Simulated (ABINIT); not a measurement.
# Beyond one shot: CaS (Oldhamite), part 2 of 3

How far does self-consistency move the gap of CaS (Oldhamite)?

ABINIT 10.8.3; LDA and many-body steps on it, plane waves. Known limits of the many-body steps: not at the basis limit; coarse k mesh.

So far. Step 5 (evGW0, cycle 1): Against G0W0 in ABINIT (4×4×4 mesh, 50 bands, screening to 106.1 eV, Godby-Needs plasmon pole), the gap moves by +0.480 eV. This first cycle still uses the starting levels; it takes the full correction, at all points of the mesh, and its linearised value is 4.130 eV. Step 6 (evGW0, cycle 2): Against the cycle before, the gap moves by −0.196 eV.

The database entry behind the starting cell differs from later determinations by our own check (0.1 to 0.3 % short, probably kX units), so it need not match the best structure at ambient conditions.

## 7. evGW0, cycle 3

Level of this step: evGW0 on LDA, plane waves, norm-conserving pseudopotentials (ABINIT).

Input file run.abi:

```
acell 3*1.0 Angstrom
rprim 
  -0.000000000000 2.843000000000 2.843000000000
  2.843000000000 -0.000000000000 2.843000000000
  2.843000000000 2.843000000000 -0.000000000000
ntypat 2
znucl 20 16
natom 2
typat 1 2
xred 
  0.000000000000 0.000000000000 0.000000000000
  0.500000000000 0.500000000000 0.500000000000
pp_dirpath "pseudos"
pseudos "Ca.upf, S.upf"
ecut 30
ngkpt 4 4 4
nshiftk 1
shiftk 0 0 0
kptopt 1
chksymbreak 0
istwfk *1
occopt 1
irdwfk 1
optdriver 4
nband 50
gwcalctyp 10
ecutsigx 30
symsigma 1
nkptgw 8
kptgw 
  0.0000000000 0.0000000000 0.0000000000
  0.2500000000 0.0000000000 0.0000000000
  0.5000000000 0.0000000000 0.0000000000
  0.2500000000 0.2500000000 0.0000000000
  0.5000000000 0.2500000000 0.0000000000
  -0.2500000000 0.2500000000 0.0000000000
  0.5000000000 0.5000000000 0.0000000000
  -0.2500000000 0.5000000000 0.2500000000
bdgw 
  1 14
  1 14
  1 14
  1 14
  1 14
  1 14
  1 14
  1 14
ecuteps 3.9
irdscr 1
ppmodel 1
irdqps 1
indata_prefix "in"
outdata_prefix "out"
tmpdata_prefix "tmp"
```

On the command line:

```bash
$ OMP_NUM_THREADS=1 mpirun -n 4 abinit run.abi > log
```

The log of the run:

```text
.Version 10.8.3 of ABINIT. v10.8.2 released Aug 2026.

 Symmetries : space group Fm -3 m (#225); Bravais cF (face-center cubic)
[... echo of the input left out ...]
== DATASET  1 ==================================================================
-   mpi_nproc: 4, omp_nthreads: 1 (-1 if OMP is not activated)

--- !DatasetInfo
iteration_state: {dtset: 1, }
dimensions: {natom: 2, nkpt: 8, mband: 50, nsppol: 1, nspinor: 1, nspden: 1, mpw: 2468, }
cutoff_energies: {ecut:  30.0, pawecutdg:  -1.0, }
[...]
.  kptgw no:  3; Maximum DeltaE = (  -2.578  -7.871) for band index:  1
[...]
.  kptgw no:  7; Maximum DeltaE = (   3.924   4.484) for band index:  1
.  kptgw no:  8; Maximum DeltaE = (  42.480  19.644) for band index:  1

== END DATASET(S) ==============================================================
================================================================================

 -outvars: echo values of variables after computation  --------
           etotal      0.0000000000E+00
            nband          50
             nkpt           8
          spgroup         225
 [... the other variables as echoed above ...]

 Calculation completed.
```

It took 27 s on 4 MPI ranks of Arm Neoverse V1, shared host; peak memory 0.96 GiB; 1.8 min of CPU time.

Numbers from this step:

```
quasiparticle gap on the mesh                         : 4.447 eV
gap of the density functional on the mesh             : 2.141 eV
k of the valence top                                  : 0, 0, 0
k of the conduction bottom                            : 0.5, 0.5, 0
least direct quasiparticle gap on the computed points : 5.365 eV
```

Against the cycle before, the gap moves by +0.033 eV.

## 8. evGW0, cycle 4

run.abi is that of step 7.

The log of the run:

```text
.Version 10.8.3 of ABINIT. v10.8.2 released Aug 2026.

 Symmetries : space group Fm -3 m (#225); Bravais cF (face-center cubic)
[... echo of the input left out ...]
== DATASET  1 ==================================================================
-   mpi_nproc: 4, omp_nthreads: 1 (-1 if OMP is not activated)

--- !DatasetInfo
iteration_state: {dtset: 1, }
dimensions: {natom: 2, nkpt: 8, mband: 50, nsppol: 1, nspinor: 1, nspden: 1, mpw: 2468, }
cutoff_energies: {ecut:  30.0, pawecutdg:  -1.0, }
[...]
.  kptgw no:  3; Maximum DeltaE = (   0.834   0.028) for band index:  1
[...]
.  kptgw no:  7; Maximum DeltaE = (  -1.512   0.007) for band index:  5
.  kptgw no:  8; Maximum DeltaE = (  -6.136  -0.142) for band index:  1

== END DATASET(S) ==============================================================
================================================================================

 -outvars: echo values of variables after computation  --------
           etotal      0.0000000000E+00
            nband          50
             nkpt           8
          spgroup         225
 [... the other variables as echoed above ...]

 Calculation completed.
```

Elapsed: 27 s, on 4 MPI ranks; peak memory 0.96 GiB.

This step gave:

| Quantity | Value |
| --- | --- |
| quasiparticle gap on the mesh | 4.430 eV |
| gap of the density functional on the mesh | 2.141 eV |
| k of the valence top | 0, 0, 0 |
| k of the conduction bottom | 0.5, 0.5, 0 |
| least direct quasiparticle gap on the computed points | 5.347 eV |

Against the cycle before, the gap moves by −0.017 eV.

## 9. evGW0, cycle 5

run.abi is that of step 8.

The log of the run:

```text
.Version 10.8.3 of ABINIT. v10.8.2 released Aug 2026.

 Symmetries : space group Fm -3 m (#225); Bravais cF (face-center cubic)
[... echo of the input left out ...]
== DATASET  1 ==================================================================
-   mpi_nproc: 4, omp_nthreads: 1 (-1 if OMP is not activated)

--- !DatasetInfo
iteration_state: {dtset: 1, }
dimensions: {natom: 2, nkpt: 8, mband: 50, nsppol: 1, nspinor: 1, nspden: 1, mpw: 2468, }
cutoff_energies: {ecut:  30.0, pawecutdg:  -1.0, }
[...]
.  kptgw no:  3; Maximum DeltaE = (  -2.598   0.153) for band index:  1
[...]
.  kptgw no:  7; Maximum DeltaE = (   1.848   0.322) for band index:  5
.  kptgw no:  8; Maximum DeltaE = (  -5.797  -1.907) for band index:  1

== END DATASET(S) ==============================================================
================================================================================

 -outvars: echo values of variables after computation  --------
           etotal      0.0000000000E+00
            nband          50
             nkpt           8
          spgroup         225
 [... the other variables as echoed above ...]

 Calculation completed.
```

Elapsed: 27 s, on 4 MPI ranks; peak memory 0.96 GiB.

Numbers from this step:

| Item | Value |
| --- | --- |
| quasiparticle gap on the mesh | 4.442 eV |
| gap of the density functional on the mesh | 2.141 eV |
| k of the valence top | 0, 0, 0 |
| k of the conduction bottom | 0.5, 0.5, 0 |
| least direct quasiparticle gap on the computed points | 5.36 eV |

Against the cycle before, the gap moves by +0.012 eV.

## 10. Screening, 4×4×4 mesh, 50 bands, screening to 106.1 eV

This step: RPA screening on LDA, plane waves, norm-conserving pseudopotentials.

Input file run.abi:

```
acell 3*1.0 Angstrom
rprim 
  -0.000000000000 2.843000000000 2.843000000000
  2.843000000000 -0.000000000000 2.843000000000
  2.843000000000 2.843000000000 -0.000000000000
ntypat 2
znucl 20 16
natom 2
typat 1 2
xred 
  0.000000000000 0.000000000000 0.000000000000
  0.500000000000 0.500000000000 0.500000000000
pp_dirpath "pseudos"
pseudos "Ca.upf, S.upf"
ecut 30
ngkpt 4 4 4
nshiftk 1
shiftk 0 0 0
kptopt 1
chksymbreak 0
istwfk *1
occopt 1
irdwfk 1
optdriver 3
nband 50
ecuteps 3.9
inclvkb 2
awtr 1
symchi 1
gwcalctyp 10
mbpt_sciss 2.322 eV
nqptdm 1
qptdm 
  0 0 0
indata_prefix "in"
outdata_prefix "out"
tmpdata_prefix "tmp"
```

The log of the run:

```text
.Version 10.8.3 of ABINIT. v10.8.2 released Aug 2026.

 Symmetries : space group Fm -3 m (#225); Bravais cF (face-center cubic)
[... echo of the input left out ...]
== DATASET  1 ==================================================================
-   mpi_nproc: 4, omp_nthreads: 1 (-1 if OMP is not activated)

--- !DatasetInfo
iteration_state: {dtset: 1, }
dimensions: {natom: 2, nkpt: 8, mband: 50, nsppol: 1, nspinor: 1, nspden: 1, mpw: 2468, }
cutoff_energies: {ecut:  30.0, pawecutdg:  -1.0, }
electrons: {nelect:   1.60000000E+01, charge:   0.00000000E+00, occopt:   1.00000000E+00, tsmear:   1.00000000E-02, }

 SCREENING: Calculation of the susceptibility and dielectric matrices

 Based on a program developped by R.W. Godby, V. Olevano, G. Onida, and L. Reining.
 Incorporated in ABINIT by V. Olevano, G.-M. Rignanese, and M. Torrent.
.Using double precision arithmetic ; gwpc =  8

[... cell and pseudopotentials left out ...]
--------------------------------------------------------------------------------

 ==== K-mesh for the wavefunctions ====
 Number of points in the irreducible wedge :     8
[... list of points left out ...]
 Together with 48 symmetry operations and time-reversal symmetry
 yields    64 points in the full Brillouin Zone.

 ==== Q-mesh for the screening function ====
 Number of points in the irreducible wedge :     8
[... list of points left out ...]
 Together with 48 symmetry operations and time-reversal symmetry
 yields    64 points in the full Brillouin Zone.

 setmesh: FFT mesh size selected  =    25x   25x   25
          total number of points  =        15625

 vcoul_init : cutoff-mode = AUXILIARY_FUNCTION
 q-points for optical limit:   1
     1)      0.000010    0.000020    0.000030

 Dielectric matrix will be calculated only for some
 selected q points provided by the user through the input variables
 nqptdm and qptdm

- screening: taking advantage of time-reversal symmetry
- Maximum band index for partially occupied states nbvw = 8
- Remaining bands to be divided among processors   nbcw = 42
- Number of bands treated by each node ~10

 rdqps: reading QP wavefunctions of the previous step
        looking for file in_QPS
 file not found, 1st iteration initialized with KS eigenelements

 screening : performing a first self-consistency
 update of the energies in W by a scissor operator
 applying a scissor operator of [eV] :   2.322

 Number of electrons calculated from density =   16.0000; Expected =   16.0000
 average of density, n =  0.051590
 r_s =    1.6664
 omega_plasma =   21.9097 [eV]

 calculating chi0 at frequencies [eV] :
  1    0.000000E+00    0.000000E+00
  2    0.000000E+00    2.190973E+01

--------------------------------------------------------------------------------
  q-point number  1        q = ( 0.000000, 0.000000, 0.000000) [r.l.u.]
--------------------------------------------------------------------------------
[... chi0 elements left out ...]
 For q-point:  0.000010 0.000020 0.000030
  dielectric constant =   4.2106
  dielectric constant without local fields =   4.7736

  Average fulfillment of the sum rule on Im[epsilon] for q-point    1 :     63.14  [%]
[... wings left out ...]
== END DATASET(S) ==============================================================
================================================================================

 -outvars: echo values of variables after computation  --------
           etotal      0.0000000000E+00
            nband          50
             nkpt           8
          spgroup         225
 [... the other variables as echoed above ...]

 Calculation completed.
```

Elapsed: 3 s, on 4 MPI ranks; peak memory 0.12 GiB.

Numbers from this step:

```yaml
eps_infinity_with_local_fields_on_this_mesh_along_the_program_s_q_direction: 4.211
the_same_without_local_fields: 4.774
plasma_frequency: 21.91 eV
plane_waves_in_the_screening_matrix: 113
```

This screening uses the functional's bands under a rigid shift, the mean opening of the cycle before.

## 11. Screening, 4×4×4 mesh, 50 bands, screening to 106.1 eV

This step: RPA screening on LDA from quasiparticle energies, plane waves, norm-conserving pseudopotentials.

run.abi, as its differences from that of step 10:

```diff
@@ -29,7 +29,13 @@
 symchi 1
+irdqps 1
 gwcalctyp 10
-mbpt_sciss 2.322 eV
-nqptdm 1
+nqptdm 7
 qptdm 
-  0 0 0
+  0.2500000000 0.0000000000 0.0000000000
+  0.5000000000 0.0000000000 0.0000000000
+  0.2500000000 0.2500000000 0.0000000000
+  0.5000000000 0.2500000000 0.0000000000
+  -0.2500000000 0.2500000000 0.0000000000
+  0.5000000000 0.5000000000 0.0000000000
+  -0.2500000000 0.5000000000 0.2500000000
 indata_prefix "in"
```

Input file mrgscr.stdin:

```
2
merged
q0_SCR
out_SCR
1
```

On the command line:

```bash
$ OMP_NUM_THREADS=1 mpirun -n 4 abinit run.abi > log; mrgscr < mrgscr.stdin
```

The log of the run:

```text
.Version 10.8.3 of ABINIT. v10.8.2 released Aug 2026.

 Symmetries : space group Fm -3 m (#225); Bravais cF (face-center cubic)
[... echo of the input left out ...]
== DATASET  1 ==================================================================
-   mpi_nproc: 4, omp_nthreads: 1 (-1 if OMP is not activated)

--- !DatasetInfo
iteration_state: {dtset: 1, }
dimensions: {natom: 2, nkpt: 8, mband: 50, nsppol: 1, nspinor: 1, nspden: 1, mpw: 2468, }
cutoff_energies: {ecut:  30.0, pawecutdg:  -1.0, }
[...]
q-point number  1        q = ( 0.250000, 0.000000, 0.000000) [r.l.u.]
--------------------------------------------------------------------------------
[... chi0 elements left out ...]
  Average fulfillment of the sum rule on Im[epsilon] for q-point    2 :     83.94  [%]

--------------------------------------------------------------------------------
  q-point number  2        q = ( 0.500000, 0.000000, 0.000000) [r.l.u.]
--------------------------------------------------------------------------------
[... chi0 elements left out ...]
  Average fulfillment of the sum rule on Im[epsilon] for q-point    3 :     74.04  [%]

 [... 5 further q-points ...]
```

Wall time 5.4 s (4 MPI ranks); peak memory 0.44 GiB.

Numbers from this step:

* plasma frequency: 21.91 eV
* plane waves in the screening matrix: 113

This screening reads the quasiparticle levels of the cycle before.

## 12. evGW, cycle 1

This step: evGW on LDA, plane waves, norm-conserving pseudopotentials.

run.abi, as its differences from that of step 11:

```diff
@@ -23,12 +23,10 @@
 irdwfk 1
-optdriver 3
+optdriver 4
 nband 50
-ecuteps 3.9
-inclvkb 2
-awtr 1
-symchi 1
-irdqps 1
 gwcalctyp 10
-nqptdm 7
-qptdm 
+ecutsigx 30
+symsigma 1
+nkptgw 8
+kptgw 
+  0.0000000000 0.0000000000 0.0000000000
   0.2500000000 0.0000000000 0.0000000000
@@ -40,2 +38,15 @@
   -0.2500000000 0.5000000000 0.2500000000
+bdgw 
+  1 14
+  1 14
+  1 14
+  1 14
+  1 14
+  1 14
+  1 14
+  1 14
+ecuteps 3.9
+irdscr 1
+ppmodel 1
+irdqps 1
 indata_prefix "in"
```

On the command line:

```bash
$ OMP_NUM_THREADS=1 mpirun -n 4 abinit run.abi > log
```

The log of the run:

```text
.Version 10.8.3 of ABINIT. v10.8.2 released Aug 2026.

 Symmetries : space group Fm -3 m (#225); Bravais cF (face-center cubic)
[... echo of the input left out ...]
== DATASET  1 ==================================================================
-   mpi_nproc: 4, omp_nthreads: 1 (-1 if OMP is not activated)

--- !DatasetInfo
iteration_state: {dtset: 1, }
dimensions: {natom: 2, nkpt: 8, mband: 50, nsppol: 1, nspinor: 1, nspden: 1, mpw: 2468, }
cutoff_energies: {ecut:  30.0, pawecutdg:  -1.0, }
[...]
.  kptgw no:  3; Maximum DeltaE = (  -0.925   0.020) for band index:  5
[...]
.  kptgw no:  7; Maximum DeltaE = (  -2.392   0.025) for band index:  5
.  kptgw no:  8; Maximum DeltaE = ( -11.575  -0.012) for band index:  1

== END DATASET(S) ==============================================================
================================================================================

 -outvars: echo values of variables after computation  --------
           etotal      0.0000000000E+00
            nband          50
             nkpt           8
          spgroup         225
 [... the other variables as echoed above ...]

 Calculation completed.
```

The job ended after 26 s (4 MPI ranks; peak memory 0.96 GiB; 1.8 min of CPU time).

This step gave:

```
quasiparticle gap on the mesh                         : 4.899 eV
gap of the density functional on the mesh             : 2.141 eV
k of the valence top                                  : 0, 0, 0
k of the conduction bottom                            : 0.5, 0.5, 0
least direct quasiparticle gap on the computed points : 5.836 eV
```

Against G0W0 in ABINIT (4×4×4 mesh, 50 bands, screening to 106.1 eV, Godby-Needs plasmon pole), the gap moves by +0.769 eV.

## 13. Screening, 4×4×4 mesh, 50 bands, screening to 106.1 eV

This step: RPA screening on LDA, plane waves, norm-conserving pseudopotentials.

Input file run.abi:

```
acell 3*1.0 Angstrom
rprim 
  -0.000000000000 2.843000000000 2.843000000000
  2.843000000000 -0.000000000000 2.843000000000
  2.843000000000 2.843000000000 -0.000000000000
ntypat 2
znucl 20 16
natom 2
typat 1 2
xred 
  0.000000000000 0.000000000000 0.000000000000
  0.500000000000 0.500000000000 0.500000000000
pp_dirpath "pseudos"
pseudos "Ca.upf, S.upf"
ecut 30
ngkpt 4 4 4
nshiftk 1
shiftk 0 0 0
kptopt 1
chksymbreak 0
istwfk *1
occopt 1
irdwfk 1
optdriver 3
nband 50
ecuteps 3.9
inclvkb 2
awtr 1
symchi 1
gwcalctyp 10
mbpt_sciss 2.818 eV
nqptdm 1
qptdm 
  0 0 0
indata_prefix "in"
outdata_prefix "out"
tmpdata_prefix "tmp"
```

The log of the run:

```text
.Version 10.8.3 of ABINIT. v10.8.2 released Aug 2026.

 Symmetries : space group Fm -3 m (#225); Bravais cF (face-center cubic)
[... echo of the input left out ...]
== DATASET  1 ==================================================================
-   mpi_nproc: 4, omp_nthreads: 1 (-1 if OMP is not activated)

--- !DatasetInfo
iteration_state: {dtset: 1, }
dimensions: {natom: 2, nkpt: 8, mband: 50, nsppol: 1, nspinor: 1, nspden: 1, mpw: 2468, }
cutoff_energies: {ecut:  30.0, pawecutdg:  -1.0, }
[...]
[... chi0 elements left out ...]
 For q-point:  0.000010 0.000020 0.000030
  dielectric constant =   4.0410
  dielectric constant without local fields =   4.5605

  Average fulfillment of the sum rule on Im[epsilon] for q-point    1 :     64.24  [%]
[... wings left out ...]
== END DATASET(S) ==============================================================
================================================================================

 -outvars: echo values of variables after computation  --------
           etotal      0.0000000000E+00
            nband          50
             nkpt           8
          spgroup         225
 [... the other variables as echoed above ...]

 Calculation completed.
```

Run time: 3 s. Hardware: 4 MPI ranks; peak memory 0.12 GiB; 12 s of CPU time.

Numbers from this step:

```
ε∞ with local fields, on this mesh, along the program's q direction : 4.041
the same without local fields                                       : 4.561
plasma frequency                                                    : 21.91 eV
plane waves in the screening matrix                                 : 113
```

This screening uses the functional's bands under a rigid shift, the mean opening of the cycle before.

## 14. Screening, 4×4×4 mesh, 50 bands, screening to 106.1 eV

This step: RPA screening on LDA from quasiparticle energies, plane waves, norm-conserving pseudopotentials.

run.abi, as its differences from that of step 13:

```diff
@@ -29,7 +29,13 @@
 symchi 1
+irdqps 1
 gwcalctyp 10
-mbpt_sciss 2.818 eV
-nqptdm 1
+nqptdm 7
 qptdm 
-  0 0 0
+  0.2500000000 0.0000000000 0.0000000000
+  0.5000000000 0.0000000000 0.0000000000
+  0.2500000000 0.2500000000 0.0000000000
+  0.5000000000 0.2500000000 0.0000000000
+  -0.2500000000 0.2500000000 0.0000000000
+  0.5000000000 0.5000000000 0.0000000000
+  -0.2500000000 0.5000000000 0.2500000000
 indata_prefix "in"
```

mrgscr.stdin is that of step 11.

On the command line:

```bash
$ OMP_NUM_THREADS=1 mpirun -n 4 abinit run.abi > log; mrgscr < mrgscr.stdin
```

The log of the run:

```text
.Version 10.8.3 of ABINIT. v10.8.2 released Aug 2026.

 Symmetries : space group Fm -3 m (#225); Bravais cF (face-center cubic)
[... echo of the input left out ...]
== DATASET  1 ==================================================================
-   mpi_nproc: 4, omp_nthreads: 1 (-1 if OMP is not activated)

--- !DatasetInfo
iteration_state: {dtset: 1, }
dimensions: {natom: 2, nkpt: 8, mband: 50, nsppol: 1, nspinor: 1, nspden: 1, mpw: 2468, }
cutoff_energies: {ecut:  30.0, pawecutdg:  -1.0, }
[...]
q-point number  1        q = ( 0.250000, 0.000000, 0.000000) [r.l.u.]
--------------------------------------------------------------------------------
[... chi0 elements left out ...]
  Average fulfillment of the sum rule on Im[epsilon] for q-point    2 :     86.68  [%]

--------------------------------------------------------------------------------
  q-point number  2        q = ( 0.500000, 0.000000, 0.000000) [r.l.u.]
--------------------------------------------------------------------------------
[... chi0 elements left out ...]
  Average fulfillment of the sum rule on Im[epsilon] for q-point    3 :     76.11  [%]

 [... 5 further q-points ...]
```

It took 5.4 s on 4 MPI ranks; peak memory 0.44 GiB.

This step gave:

| Quantity | Value |
| --- | --- |
| plasma frequency | 21.91 eV |
| plane waves in the screening matrix | 113 |

This screening reads the quasiparticle levels of the cycle before.

(Part 2 of 3 ends here.)

[Paths, hosts, dates, memory and timing lines, banners, echoed tables and standing remarks are left out of the program output.]

[Logs are printed without paths, hosts, clocks, repeated set-up lines and the standing remarks that a program may print on its own settings, such as how far it seeks lower states.]

[Runs of the session that timed out or met a known fault of the program may be left out.]

[Hosts, paths, dates, database ids (printed as entryN), source tags and the programs' standing remarks are cut or masked in the printed files.]

[G0W0 gaps are taken among the corrected bands and points alone; a level outside them can change the order at an edge.]

[Where the unnamed code stands beside ABINIT at settings called matched, ABINIT's density can come from a denser mesh and the files from another edition; pairs whose starting gaps differed by over 0.03 eV were left out, so agreement reads better than it is.]
